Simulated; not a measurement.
# C_N in GaN (P6_3mc), charge 0, part 2 of 2

How does the lattice of GaN (P6_3mc) respond to C_N at charge 0, and which states lie at the filling edge? The model is a cell of 72 host atoms with 1 N taken out and 1 C put in.

Plane-wave PAW DFT, PBEsol; relaxation and single points of a defect supercell.

So far: The structure; Relaxing the atoms, PBEsol.

## (3) Single point on the relaxed structure

Level of this step: plane-wave PAW DFT, PBEsol; single point of a supercell; PAW set soft_1.

Defect states can disperse in a cell of this size, so the energy is taken again at a 2×2×2 shifted mesh, on the relaxed structure. This run also reports how far each state near the gap is spread, and the spin density at the nuclei.

The sampling is now a 2×2×2 shifted mesh.

Input file q0_M1.a0/input.yaml:

```yaml
crystal:
  checkpoint: "../q0_M1.relax.run"
  host: checkpoint
basis:
  ecutwfc: 420
  xc_grid: 2
hamiltonian:
  xc: pbesol
  pseudopotentials: { kind: paw, paw: { folder: soft_1 }, xc_functional: pbe }
kpoints:
  mp_grid: { grid: [2, 2, 2], shift: [0.5, 0.5, 0.5] }
magnetization:
  spin_polarized: true
  initial_magnetization: 1
  spin_locking: { lock_magnetization: hard }
scf:
  occupations: { method: fixed }
  max_iter: 60
output:
  forces: true
  charged_corrections:
    epsilon: [5.83, 5.83, 6.02]
    static_epsilon: [10.1, 10.1, 11.18]
    defect_position: [0.555556, 0.444444, 0.43791]
  eigenvalues: true
  eigenstates: { localisation: true }
  efg: {}
checkpoint:
  read: "../q0_M1.relax.run"
  write: "../q0_M1.a0.run"
  compress: false
  write_wavefunctions: false
  write_every: 100000
```

On the command line:

```bash
$ dft run input.yaml --threads 32 --pin off --max-ram 84787MiB --backend cuda --events-out ev --progress --plain --runs-dir out --max-vram 78GiB
```

Numbers of over 12 decimals in the logs are rounded to 6 here.

What it wrote:

```text
[...]
crystal.checkpoint: the structure is that of <dir>, a `relax` run, at its step 8: its result, under pbesol at a charge of 0 e; 72 atoms read, 0 with a starting moment; crystal.structure_sha256 for this input is
[...]
device memory: the entry about to start is reckoned to put 25.8 GiB on a device that reports 122.1 GiB free (of which the cap on the GPU budget leaves the run 78.0 GiB)
GPU FFT provider: cuFFT
GPU libraries: cuBLAS 13.8.1, cuFFT 12.4.0, cuSOLVER 12.3.2
GPU matrix products: emulated (plane waves: as basis.precision tells), large ones in fixed point in workspaces of 1.00 GiB
Crystal: 72 atoms, lattice volume = 818.891 Å³
Basis set: ecut = 420 eV, 15995 PW (Γ), exchange–correlation on 128×128×144 points (8 copies of the dense FFT grid, shifted against one another)
Bands: 396, of which v1, the nominal top of the filled ones, is band 324 counted from 1 (323 counted from 0)
Symmetry: 1 space group operations
[...]
k-points: 4 of 8 (time reversal used)
[...]
Starting moments: Σ|m| = 1 μB on 72 of 72 sites; this step starts from the density that it was given
[...]
GPU buffer pool allocated for 294912 grid points (all kernels)
GPU transforms: local potential and band sums: pruned to the plane-wave sphere, on 64×64×72
[...]
SCF iter  10: F=-148287.031620 eV  HF=-148287.031620 eV  |Δ(HF+E_count)|=   8.76e-9  Δρ=4.26e-7 (↑3.21e-7 ↓4.26e-7)  dr2=4.63e-9  dr2_m=1.25e-10  M=1.000 μB ∫|m|=1.104 μB  Hψ=7665
SCF 1 converged in 10 iterations: F = -148287.031620 eV  dr2 = 4.63e-9
[...]
SCF converged after 10 iterations
Stability checked in part: among states of this total moment the steps that led to this state did not find it unstable. No probe was made; neither looks for a lower state of another moment (fixed_total_moment; see scf.lower_state_search)
Magnetization: 1.0000 μB (324.0000 up, 323.0000 down)
Absolute magnetization: 1.1051 μB (∫|ρ↑−ρ↓|, with the PAW one-centre terms)
[...]
Per-site moments (μB) at R_I (Å): [(0.000331778, 0.801840), (0.000424658, 0.801769), (0.050907, 0.794835), [... 6 left out ...]
Free energy (F): -148287.031620 eV
[...]
Internal energy: -148287.031620 eV  (E = F + TS)
E sigma→0 (E₀):  -148287.031620 eV
Fermi energy:    9.682264 (↑ 9.596051, ↓ 9.682264) eV
[...]
--- Forces (eV/Å), atoms counted from 1 ---
  atom   1  Ga    -0.03233785     0.03232302    -0.10115912
  atom   2  Ga    -0.08732026     0.13373162     0.01599713
  [... 4 atoms left out ...]
  [... 66 more lines of this table ...]
  max |Σ_I F_I| component: 1.60e-5 eV/Å
--- PAW observables at the nuclei: V_zz in 10²¹ V/m², potentials from the cell's mean, atoms counted from 1 ---
  [...]
--- Band table (eV; the first three rows and the last of 8) ---
[...]
```

The job ended after 6.8 s (1 × NVIDIA GB200 with 32 threads of Arm Neoverse V2, shared host; peak memory 2.1 GiB).

Reading the cycles: dr2 is the Hartree energy of the density residual (eV), the measure of convergence; HF is the Harris–Foulkes estimate of the energy, which meets the free energy F at convergence.

Under PBEsol at a 2×2×2 shifted mesh the largest force component on this structure is 0.48 eV/Å, so it isn't at rest in these settings.

States next to the filling edge at the first k-point, on the run's own zero (eigenstates.tsv). The participation number counts the atoms that a state is spread over, of 72; bands count from 0.

| spin | band | energy (eV) | occupation | participation | largest share on | share |
| --- | --- | --- | --- | --- | --- | --- |
| down | 317 | 8.957 | 1.00 | 40.9 | N31 | 0.04 |
| down | 318 | 8.996 | 1.00 | 40.4 | N44 | 0.04 |
| down | 319 | 9.108 | 1.00 | 42.9 | N51 | 0.04 |
| down | 320 | 9.174 | 1.00 | 40.7 | N55 | 0.05 |
| down | 321 | 9.302 | 1.00 | 13.9 | C35 | 0.23 |
| down | 322 | 9.521 | 1.00 | 13.9 | C35 | 0.22 |
| down | 323 | 9.721 | 0.00 | 9.6 | C35 | 0.28 |
| down | 324 | 13.030 | 0.00 | 67.6 | N24 | 0.02 |
| down | 325 | 13.742 | 0.00 | 60.1 | N48 | 0.03 |
| down | 326 | 13.796 | 0.00 | 59.7 | N39 | 0.04 |
| down | 327 | 13.935 | 0.00 | 69.8 | Ga22 | 0.02 |
| up | 318 | 8.977 | 1.00 | 40.0 | N44 | 0.04 |
| up | 319 | 9.072 | 1.00 | 43.6 | C35 | 0.05 |
| up | 320 | 9.128 | 1.00 | 37.7 | C35 | 0.07 |
| up | 321 | 9.180 | 1.00 | 26.6 | C35 | 0.14 |
| up | 322 | 9.453 | 1.00 | 16.0 | C35 | 0.20 |
| up | 323 | 9.520 | 1.00 | 14.1 | C35 | 0.22 |
| up | 324 | 13.010 | 0.00 | 67.6 | N24 | 0.02 |
| up | 325 | 13.725 | 0.00 | 60.1 | N48 | 0.02 |
| up | 326 | 13.776 | 0.00 | 59.7 | N39 | 0.03 |
| up | 327 | 13.927 | 0.00 | 69.8 | Ga58 | 0.02 |
| up | 328 | 13.967 | 0.00 | 65.3 | Ga5 | 0.03 |

Under PBEsol at the first k-point of a 2×2×2 shifted mesh, the highest filled state is spin down, spread over 14 of 72 atoms, and the lowest empty one, 0.20 eV above it, is spin down, spread over 10 of 72 atoms.

The largest moments in the atoms' spheres: C35 0.20, N67 0.05, N3 0.05, N27 0.05, N59 0.04, N43 0.04 μB.

Contact couplings A = (2/3) μ0 ge μB gN μN ρs / (2S h), for each element's most abundant magnetic isotope:

| atom | isotope | distance from the centre (Å) | contact spin density (e/Å³) | A (MHz) |
| --- | --- | --- | --- | --- |
| Ga33 | 69Ga | 1.96 | -0.406 | -64.8 |
| Ga18 | 69Ga | 4.90 | -0.246 | -39.2 |
| Ga58 | 69Ga | 1.95 | -0.233 | -37.2 |
| Ga34 | 69Ga | 1.97 | -0.229 | -36.6 |
| Ga26 | 69Ga | 1.95 | -0.225 | -35.9 |
| Ga42 | 69Ga | 4.90 | -0.142 | -22.7 |
| Ga10 | 69Ga | 4.90 | -0.142 | -22.6 |
| Ga66 | 69Ga | 3.74 | -0.128 | -20.4 |
| Ga50 | 69Ga | 3.71 | -0.127 | -20.3 |
| Ga2 | 69Ga | 3.73 | -0.127 | -20.3 |

## (4) Outcome

```json
{"charge": "0", "total moment": "1.00 μB, locked in the input", "energy gained in the first finished relaxation of this state as set up": "1.00 eV, from the randomly displaced start", "largest displacement from the ideal sites": "0.04 Å", "neighbours of C35": "Ga 1.94, Ga 1.95, Ga 1.95, Ga 1.99, N 3.17, N 3.17, N 3.18, N 3.20, N 3.20, N 3.20, N 3.20, N 3.21, N 3.21, N 3.21 Å", "move of C35 off its site": "0.02 Å", "highest filled state at the first k-point": "spin down, spread over 14 of 72 atoms", "lowest empty state at the first k-point": "0.20 eV above it, spin down, spread over 10 of 72 atoms", "largest moment in an atom's sphere": "0.20 μB on C35, 0.0 Å from the centre"}
```

What this shows: At charge 0 the cell relaxes by 1.00 eV from its start (a figure that depends in part on that start) in its first finished relaxation; after the last one (PBEsol) atoms stand up to 0.04 Å from the ideal sites; at the first k-point the highest filled state is spread over 14 of 72 atoms and the lowest empty one lies 0.20 eV above it. place-levels (PBEsol) holds charge 0 at 1 μB, and puts (0/−1) at 0.31 eV above the valence top, with a gap of 1.88 eV. The energy fell by 1.005 eV from the randomly displaced start; against the sites as typed, Ga26 ends farthest off, by 0.04 Å, once the mean shift is taken out. What this leaves open: PBEsol makes the gap too small and tends to spread out bound carriers; force components of up to 0.48 eV/Å remain in a run at the final settings.

[Logs are printed without paths, hosts, clocks, repeated set-up lines and the standing remarks that a program may print on its own settings, such as how far it seeks lower states.]

[Hosts, paths, dates, database ids (printed as entryN), source tags and the programs' standing remarks are cut or masked in the printed files.]

[A defect's name tells the site on which it was built; relaxed atoms can leave that site.]

[For some hosts the program warned that the k-mesh of the response run may be too coarse for force constants and the static dielectric constant; such warnings are not shown here.]
